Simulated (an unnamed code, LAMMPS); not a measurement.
## 71TiO2-29Al2O3 (mol %) with crystalline order left by the classical run (122 atoms): where an added charge goes

Aim: add and remove one electron in 71TiO2-29Al2O3 (mol %) with crystalline order left by the classical run (122 atoms), with atoms held and relaxed, and read trapping energy and localisation.

Program: the unnamed code. Level of theory: Kohn-Sham DFT, r2SCAN, PAW (set soft_1), plane waves. Results are calculated unless marked as measured.

## 1. Starting point

The cell holds 122 atoms: 24 Ti, 20 Al and 78 O. Its edges and angles: a = 11.191 Å, b = 11.191 Å, c = 11.191 Å, α = 90.0°, β = 90.0°, γ = 90.0°. 122 atoms (24 Ti, 20 Al, 78 O) placed at random at 3.34 g/cm³, melted at 4000 K for 10 ps at fixed volume with the Morse and Coulomb pair potential with partial charges (Pedone, Malavasi, Menziani, Cormack and Segre, J. Phys. Chem. B 110, 11780 (2006)). Quenched from 4000 K to 300 K at 6 K/ps and fixed volume, held 10 ps at zero pressure, then minimised at fixed cell.

Limits known from the start: The quench rate of 6 K/ps far exceeds what a furnace or splat quench reaches, so expect more defects and frozen-in strain than in a real sample. The network of bonds at the start is that of the classical potential that made the cell, and needn't be the one that DFT or experiment would give. Sampling is at Γ alone, for a cell whose shortest periodic width is 11 Å.

## 2. Single point at the start

The forces at the start show how far the geometry lies from a minimum of this functional.

input.yaml

```yaml
crystal:
  lattice:
    - [11.19122, 0.0, 0.0]
    - [0.0, 11.19122, 0.0]
    - [0.0, 0.0, 11.19122]
  atoms:
    - { symbol: Ti, position: [0.65461, 0.2458, 0.03459] }
    - { symbol: Ti, position: [0.00455, 0.90376, 0.35588] }
    - { symbol: Ti, position: [0.58685, 0.30479, 0.31329] }
    - { symbol: Ti, position: [0.85005, 0.47407, 0.61641] }
    - { symbol: Ti, position: [0.75256, 0.06411, 0.362] }
    - { symbol: Ti, position: [0.12878, 0.85713, 0.82766] }
    - { symbol: Ti, position: [0.37521, 0.89144, 0.49004] }
    - { symbol: Ti, position: [0.26393, 0.5962, 0.86439] }
    - { symbol: Ti, position: [0.95645, 0.29091, 0.10909] }
    - { symbol: Ti, position: [0.34406, 0.64791, 0.16625] }
    - { symbol: Ti, position: [0.01671, 0.15112, 0.88042] }
    - { symbol: Ti, position: [0.09739, 0.78005, 0.13681] }
    - { symbol: Ti, position: [0.14998, 0.41822, 0.51827] }
    - { symbol: Ti, position: [0.45888, 0.89956, 0.84228] }
    - { symbol: Ti, position: [0.3245, 0.18599, 0.91223] }
    - { symbol: Ti, position: [0.77862, 0.96558, 0.87158] }
    - { symbol: Ti, position: [0.11767, 0.1236, 0.55578] }
    - { symbol: Ti, position: [0.59284, 0.27847, 0.62712] }
    - { symbol: Ti, position: [0.82988, 0.15347, 0.65114] }
    - { symbol: Ti, position: [0.58635, 0.66919, 0.6768] }
    - { symbol: Ti, position: [0.88373, 0.82392, 0.6356] }
    - { symbol: Ti, position: [0.99239, 0.47081, 0.88848] }
    - { symbol: Ti, position: [0.61623, 0.61589, 0.06745] }
    - { symbol: Ti, position: [0.42349, 0.55125, 0.43584] }
    - { symbol: Al, position: [0.87786, 0.31384, 0.39408] }
    - { symbol: Al, position: [0.81262, 0.87318, 0.1515] }
    - { symbol: Al, position: [0.84379, 0.66953, 0.44483] }
    - { symbol: Al, position: [0.35061, 0.38624, 0.68531] }
    - { symbol: Al, position: [0.79306, 0.68284, 0.86995] }
    - { symbol: Al, position: [0.10449, 0.60353, 0.34881] }
    - { symbol: Al, position: [0.40056, 0.33635, 0.15104] }
    - { symbol: Al, position: [0.69785, 0.53101, 0.33704] }
    [... 84 atom lines left out ...]
    - { symbol: O, position: [0.09874, 0.7924, 0.97671] }
    - { symbol: O, position: [0.20169, 0.14027, 0.25181] }
    - { symbol: O, position: [0.0611, 0.01459, 0.45299] }
    - { symbol: O, position: [0.54342, 0.48407, 0.34373] }
    - { symbol: O, position: [0.49792, 0.75419, 0.77907] }
    - { symbol: O, position: [0.04484, 0.99281, 0.84899] }
kpoints:
  mp_grid: { grid: [1, 1, 1] }
hamiltonian:
  xc: r2scan
  pseudopotentials: { kind: paw, paw: { folder: soft_1 } }
scf:
  occupations: { method: fixed }
output:
  forces: true
```

Run with:

```
dft run input.yaml --threads 4 --pin off --max-ram 15872MiB --backend cpu --events-out ev --progress --plain --runs-dir out
```

Numbers of over 12 decimals in the logs are rounded to 6 here.

Output:

```text
Engine: dft, aarch64-unknown-linux-gnu
Pseudopotentials: kind: paw
Pseudopotential: Ti, paw, valence charge 12, recommended cutoff 500 eV (meta_gga), soft_1/Ti.paw
Pseudopotential: Al, paw, valence charge 3, recommended cutoff 500 eV (meta_gga), soft_1/Al.paw
Pseudopotential: O, paw, valence charge 6, recommended cutoff 500 eV (meta_gga), soft_1/O.paw
[... 6 lines on functional and potentials left out ...]
Crystal: 122 atoms, lattice volume = 1401.626 Å³
Basis set: ecut = 500 eV, 35585 PW (Γ), exchange–correlation on 360×360×360 points (64 copies of the dense FFT grid, shifted against one another)
Bands: 530, of which v1, the nominal top of the filled ones, is band 408 counted from 1 (407 counted from 0)
Symmetry: 1 space group operations
Space group: P1 (ITA 1), of the structure as read, at distance tolerance 1.1e-4 Å
k-points: 1
[... 10 lines on functional and potentials left out ...]
Initial density: superposition of atomic densities (chi_scale 0.1, normalization cell, long waves kept (reshape's long-wave potential 0.60 eV rms))
Initial wavefunctions: pseudopotential atomic-orbital guess
Functional: x = r2scan, c = r2scan; τ floored in thin density (d = 2e-4 eV/Å³)
SCF iter   1: F=—  HF=-115464.802936 eV  |F-HF|=—  |Δ(HF+E_count)|=         —  Δρ=8.68e-2  dr2=1.36e2  dr2_τ=1.45e1  ethr=3.10e-3  ⟨swp⟩=4.0  Hψ=1431  notcnv=0  defer=116
preconditioner: auto → Resta (q_TF=auto, 2.493 Å⁻¹)  ε∞=5.8  [insulator: Δε(μ)=1.299 eV  Ē_g=11.322 eV  n_scr=364 (ndim 8)  ℏωp=24.8 eV  f_vac=0.004  ε∞_Penn≈5.8]
SCF iter   2: F=—  HF=-115442.844244 eV  |F-HF|=—  |Δ(HF+E_count)|=    2.20e1  Δρ=4.19e-2  dr2=3.39e1  dr2_τ=2.08e0  ethr=3.10e-3  ⟨swp⟩=2.0  Hψ=863  notcnv=0  defer=115
SCF iter   3: F=—  HF=-115443.271891 eV  |F-HF|=—  |Δ(HF+E_count)|=   4.28e-1  Δρ=2.63e-2  dr2=1.14e1  dr2_τ=9.18e-1  ethr=3.10e-3  ⟨swp⟩=4.0  Hψ=669  notcnv=0  defer=118
SCF iter   4: F=—  HF=-115441.995471 eV  |F-HF|=—  |Δ(HF+E_count)|=    1.28e0  Δρ=1.06e-2  dr2=1.22e0  dr2_τ=1.36e-1  ethr=1.40e-3  ⟨swp⟩=2.0  Hψ=790  notcnv=0  defer=118
SCF iter   5: F=—  HF=-115442.004441 eV  |F-HF|=—  |Δ(HF+E_count)|=   8.97e-3  Δρ=3.74e-3  dr2=2.16e-1  dr2_τ=2.37e-2  ethr=1.49e-4  ⟨swp⟩=3.0  Hψ=684  notcnv=0  defer=120
SCF iter   6: F=—  HF=-115442.001434 eV  |F-HF|=—  |Δ(HF+E_count)|=   3.01e-3  Δρ=1.68e-3  dr2=4.81e-2  dr2_τ=3.59e-3  ethr=2.65e-5  ⟨swp⟩=3.0  Hψ=819  notcnv=0  defer=120
SCF iter   7: F=—  HF=-115442.005974 eV  |F-HF|=—  |Δ(HF+E_count)|=   4.54e-3  Δρ=9.95e-4  dr2=1.52e-2  dr2_τ=1.37e-3  ethr=5.89e-6  ⟨swp⟩=3.0  Hψ=814  notcnv=0  defer=120
SCF iter   8: F=—  HF=-115442.005726 eV  |F-HF|=—  |Δ(HF+E_count)|=   2.48e-4  Δρ=3.20e-4  dr2=1.65e-3  dr2_τ=1.46e-4  ethr=1.86e-6  ⟨swp⟩=3.0  Hψ=813  notcnv=0  defer=120
SCF iter   9: F=—  HF=-115442.005865 eV  |F-HF|=—  |Δ(HF+E_count)|=   1.39e-4  Δρ=1.71e-4  dr2=4.81e-4  dr2_τ=4.24e-5  ethr=2.02e-7  ⟨swp⟩=2.0  Hψ=726  notcnv=0  defer=120
SCF iter  10: F=—  HF=-115442.005857 eV  |F-HF|=—  |Δ(HF+E_count)|=   8.67e-6  Δρ=7.44e-5  dr2=9.57e-5  dr2_τ=7.43e-6  ethr=5.89e-8  ⟨swp⟩=2.0  Hψ=671  notcnv=0  defer=120
SCF iter  11: F=—  HF=-115442.010722 eV  |F-HF|=—  |Δ(HF+E_count)|=   4.87e-3  Δρ=3.94e-5  dr2=2.67e-5  dr2_τ=2.14e-6  ethr=1.17e-8  ⟨swp⟩=2.0  Hψ=788  notcnv=0  defer=119
SCF iter  12: F=—  HF=-115442.010722 eV  |F-HF|=—  |Δ(HF+E_count)|=   2.26e-7  Δρ=1.43e-5  dr2=4.42e-6  dr2_τ=2.61e-7  ethr=3.27e-9  ⟨swp⟩=2.0  Hψ=677  notcnv=0  defer=119
SCF iter  13: F=—  HF=-115442.010722 eV  |F-HF|=—  |Δ(HF+E_count)|=   6.02e-7  Δρ=9.54e-6  dr2=1.49e-6  dr2_τ=1.18e-7  ethr=5.42e-10  ⟨swp⟩=2.0  Hψ=775  notcnv=0  defer=119
SCF iter  14: F=—  HF=-115442.010722 eV  |F-HF|=—  |Δ(HF+E_count)|=   2.96e-8  Δρ=3.91e-6  dr2=2.59e-7  dr2_τ=1.96e-8  ethr=1.83e-10  ⟨swp⟩=2.0  Hψ=813  notcnv=0  defer=119
SCF iter  15: F=—  HF=-115442.010722 eV  |F-HF|=—  |Δ(HF+E_count)|=   3.68e-8  Δρ=2.89e-6  dr2=1.19e-7  dr2_τ=1.14e-8  ethr=1.23e-11  ⟨swp⟩=4.0  Hψ=1356  notcnv=0
SCF iter  16: F=-115442.010722 eV  HF=-115442.010722 eV  |F-HF|=5.11e-9  |Δ(HF+E_count)|=   1.11e-8  Δρ=1.04e-6  dr2=1.96e-8  dr2_τ=1.39e-9  ethr=1.23e-11  ⟨swp⟩=3.0  Hψ=1340  notcnv=0
SCF 1 converged in 16 iterations: F = -115442.010722 eV  dr2 = 1.96e-8
  greatest PAW one-centre occupation: 1.001 electrons in one spin orbital (limit 2), on the Ti atom at site 17 (counted from 0), in its partial waves of l = 1
SCF converged after 16 iterations
Free energy (F): -115442.010722 eV
Harris-Foulkes:  -115442.010722 eV  (|F-HF|=5.11e-9)
Internal energy: -115442.010722 eV  (E = F + TS)
E sigma→0 (E₀):  -115442.010722 eV
Fermi energy:    5.784947 eV
--- Per-component energies (eV) ---
  E_band       = -7030.987254
  E_kinetic    = 20590.062627
  E_local      = -61957.535981  (includes V_loc(G=0)·N_el)
  E_nonlocal   = 5588.056803
  E_hartree    = 24183.757400
  E_xc         = -9013.600302
  E_vxc        = -12597.734932  (∫ρ·V_xc dr)
  E_paw        = -47540.909762  (= ΣΔE_a)
  E_vpaw       = -7828.948993  (= ΣTr[D̂ρ^β])
  E_aug_tail   = 0.020746  (compensation charges beyond the density's cutoff)
  E_vtau       = 807.573294  (kinetic-family band-sum trace: ∫τ·v_τ [+ j·A + Jᵃ·Aᵃ] dr)
  E_ewald      = -47282.085731
  E_core_change = -9.776523  (= ΣΔE_core)
  E_smearing   = -0.000000  (= −TS)
  E_closure    = 0.000000  (closes the sum)
  Σ components = -115442.010722   (vs F -115442.010722, Δ=0.00e0)
--- Forces (eV/Å), atoms counted from 1 ---
  atom   1  Ti    -1.45325655     0.34656413    -0.59608460
  atom   2  Ti     0.19693998    -1.09568105     0.54631927
  atom   3  Ti     0.94284012    -0.37429315     0.22913342
  atom   4  Ti    -0.81347629    -0.63531409    -1.41421908
  atom   5  Ti    -0.03761698     0.75720686     0.76627032
  atom   6  Ti     0.79588884    -0.42102450     0.15111750
  atom   7  Ti     0.45051326     0.28447408    -0.42460706
  atom   8  Ti    -0.35667862    -0.39690072     0.48565139
  atom   9  Ti    -0.15736802     1.36209688     0.06736424
  atom  10  Ti     0.29001588    -0.54598338    -0.42335576
  atom  11  Ti     0.41362437    -0.14803537     0.56282997
  atom  12  Ti     0.05715367     0.22433447    -0.19516806
  atom  13  Ti    -0.16410020     0.12476609     1.36526680
  atom  14  Ti    -0.14850895    -0.17778926    -0.37737032
[...]
atom 121  O     -0.71170897     0.42239071     0.61301461
  atom 122  O     -0.08163856     0.13752618     0.08128664
  max |Σ_I F_I| component: 9.39e-5 eV/Å
```

Run time: 95 s. Hardware: 4 threads of Arm Neoverse V1, shared host; peak memory 4.5 GiB; 6.2 min of CPU time.

Reading the cycles: dr2 is the Hartree energy of the density residual (eV), the measure of convergence; HF is the Harris–Foulkes estimate of the energy, which meets the free energy F at convergence.

The r.m.s. force at the start is 0.62 eV/Å.

## 3. Relaxation

The atoms are relaxed in the fixed cell, aiming at the force tolerance of the input.

input.yaml

```yaml
crystal:
  lattice:
    - [11.19122, 0.0, 0.0]
    - [0.0, 11.19122, 0.0]
    - [0.0, 0.0, 11.19122]
  atoms:
    [... the 122 atom lines of step 2 ...]
kpoints:
  mp_grid: { grid: [1, 1, 1] }
hamiltonian:
  xc: r2scan
  pseudopotentials: { kind: paw, paw: { folder: soft_1 } }
scf:
  occupations: { method: fixed }
output:
  forces: true
relax:
  f_tol: 0.05
  max_steps: 120
```

Output:

```text
[...]
Crystal: 122 atoms, lattice volume = 1401.626 Å³
Basis set: ecut = 500 eV, 35585 PW (Γ), exchange–correlation on 360×360×360 points (64 copies of the dense FFT grid, shifted against one another)
Bands: 530, of which v1, the nominal top of the filled ones, is band 408 counted from 1 (407 counted from 0)
Symmetry: 1 space group operations
[...]
k-points: 1
[...]
SCF iter   1: F=—  HF=-115464.802938 eV  |F-HF|=—  |Δ(HF+E_count)|=         —  Δρ=8.68e-2  dr2=1.36e2  dr2_τ=1.45e1  ethr=3.10e-3  ⟨swp⟩=4.0  Hψ=1431  notcnv=0  defer=116
[...]
SCF iter  10: F=—  HF=-115442.010708 eV  |F-HF|=—  |Δ(HF+E_count)|=   1.76e-6  Δρ=7.46e-5  dr2=9.58e-5  dr2_τ=7.48e-6  ethr=5.86e-8  ⟨swp⟩=2.0  Hψ=723  notcnv=0  defer=120
SCF iter  11: F=-115442.010710 eV  HF=-115442.010722 eV  |F-HF|=1.20e-5  |Δ(HF+E_count)|=   1.39e-5  Δρ=3.89e-5  dr2=2.61e-5  dr2_τ=2.08e-6  ethr=7.66e-9  ⟨swp⟩=3.0  Hψ=1346  notcnv=0
SCF 1 converged in 11 iterations: F = -115442.010710 eV  dr2 = 2.61e-5
[...]
relax step   1: F+E_penalty+E_count = -115442.01070990 eV  Δ(F+E_penalty+E_count) = +0.000e0 eV  max|allowed force component| = 1.992e0 eV/Å  Δτ_max = 0.0000 Å  (11 SCF iters, dr2 threshold 6.25e-5 eV, accepted)
[...]
relax step   2: F+E_penalty+E_count = -115444.29437173 eV  Δ(F+E_penalty+E_count) = -2.284e0 eV  max|allowed force component| = 1.243e0 eV/Å  Δτ_max = 0.0818 Å  (7 SCF iters, dr2 threshold 1.00e-4 eV, accepted)
[...]
relax step   3: F+E_penalty+E_count = -115445.40423109 eV  Δ(F+E_penalty+E_count) = -1.110e0 eV  max|allowed force component| = 5.451e-1 eV/Å  Δτ_max = 0.1113 Å  (7 SCF iters, dr2 threshold 9.65e-5 eV, accepted)
relax step   4: F+E_penalty+E_count = -115445.88113594 eV  Δ(F+E_penalty+E_count) = -4.769e-1 eV  max|allowed force component| = 6.929e-1 eV/Å  Δτ_max = 0.2000 Å  (8 SCF iters, dr2 threshold 5.72e-5 eV, accepted)
relax step   5: F+E_penalty+E_count = -115445.95532330 eV  Δ(F+E_penalty+E_count) = -7.419e-2 eV  max|allowed force component| = 8.356e-1 eV/Å  Δτ_max = 0.2000 Å  (8 SCF iters, dr2 threshold 9.24e-5 eV, accepted)
relax step   6: F+E_penalty+E_count = -115446.09905055 eV  Δ(F+E_penalty+E_count) = -1.437e-1 eV  max|allowed force component| = 1.637e-1 eV/Å  Δτ_max = 0.1020 Å  (7 SCF iters, dr2 threshold 1.00e-4 eV, accepted)
relax step   7: F+E_penalty+E_count = -115446.11060513 eV  Δ(F+E_penalty+E_count) = -1.155e-2 eV  max|allowed force component| = 3.559e-1 eV/Å  Δτ_max = 0.0433 Å  (10 SCF iters, accepted)
relax step   8: F+E_penalty+E_count = -115446.11206794 eV  Δ(F+E_penalty+E_count) = -1.463e-3 eV  max|allowed force component| = 3.237e-1 eV/Å  Δτ_max = 0.0734 Å  (8 SCF iters, dr2 threshold 7.92e-6 eV, accepted)
relax step   9: F+E_penalty+E_count = -115446.12965358 eV  Δ(F+E_penalty+E_count) = -1.759e-2 eV  max|allowed force component| = 9.738e-2 eV/Å  Δτ_max = 0.0402 Å  (6 SCF iters, dr2 threshold 8.67e-5 eV, accepted)
[...]
relax step  10: F+E_penalty+E_count = -115446.13238664 eV  Δ(F+E_penalty+E_count) = -2.733e-3 eV  max|allowed force component| = 4.443e-2 eV/Å  Δτ_max = 0.0441 Å  (10 SCF iters, accepted)
[...]
SCF iter   2: F=-115446.132387 eV  HF=-115446.132387 eV  |F-HF|=4.66e-10  |Δ(HF+E_count)|=  9.46e-10  Δρ=5.50e-7  dr2=7.14e-9  dr2_τ=3.77e-10  ethr=2.29e-12  ⟨swp⟩=2.0  Hψ=942  notcnv=0
SCF 11 converged in 2 iterations: F = -115446.132387 eV  dr2 = 7.14e-9
SCF converged after 2 iterations
Free energy (F): -115446.132387 eV
[...]
Internal energy: -115446.132387 eV  (E = F + TS)
E sigma→0 (E₀):  -115446.132387 eV
Fermi energy:    5.759481 eV
[...]
Σ components = -115446.132387   (vs F -115446.132387, Δ=0.00e0)
--- Forces (eV/Å), atoms counted from 1 ---
  atom   1  Ti    -0.00958765    -0.01016656    -0.03198307
  atom   2  Ti     0.01475466     0.00111646    -0.01770622
  atom   3  Ti     0.00388431     0.04354735     0.01053488
  atom   4  Ti    -0.02668016     0.00045139    -0.00116779
[...]
atom 122  O     -0.03386905    -0.03216611    -0.00974042
  max |Σ_I F_I| component: 4.89e-5 eV/Å
--- Relaxed structure (10 steps of the walk, 10 accepted, 0 SCFs on fresh bases) ---
  F+E_penalty+E_count = -115446.13238664 eV   max|allowed force component| = 4.443e-2 eV/Å
  atoms:
    - { symbol: Ti, position: [0.642589, 0.254796, 0.026754] }
    - { symbol: Ti, position: [0.010962, 0.902176, 0.355102] }
    - { symbol: Ti, position: [0.595474, 0.301691, 0.315711] }
    - { symbol: Ti, position: [0.834442, 0.487270, 0.632959] }
[...]
- { symbol: O, position: [0.027547, 0.983942, 0.849982] }
```

Wall time 9.8 min (4 threads); peak memory 4.5 GiB.

The relaxation converged after 10 steps, 4.12 eV below its start, with a largest force component of 0.044 eV/Å.

[end of part 1 of 4]

[Logs are printed without paths, hosts, clocks, repeated set-up lines and the standing remarks that a program may print on its own settings, such as how far it seeks lower states.]

[Hosts, paths, dates, database ids (printed as entryN), source tags and the programs' standing remarks are cut or masked in the printed files.]
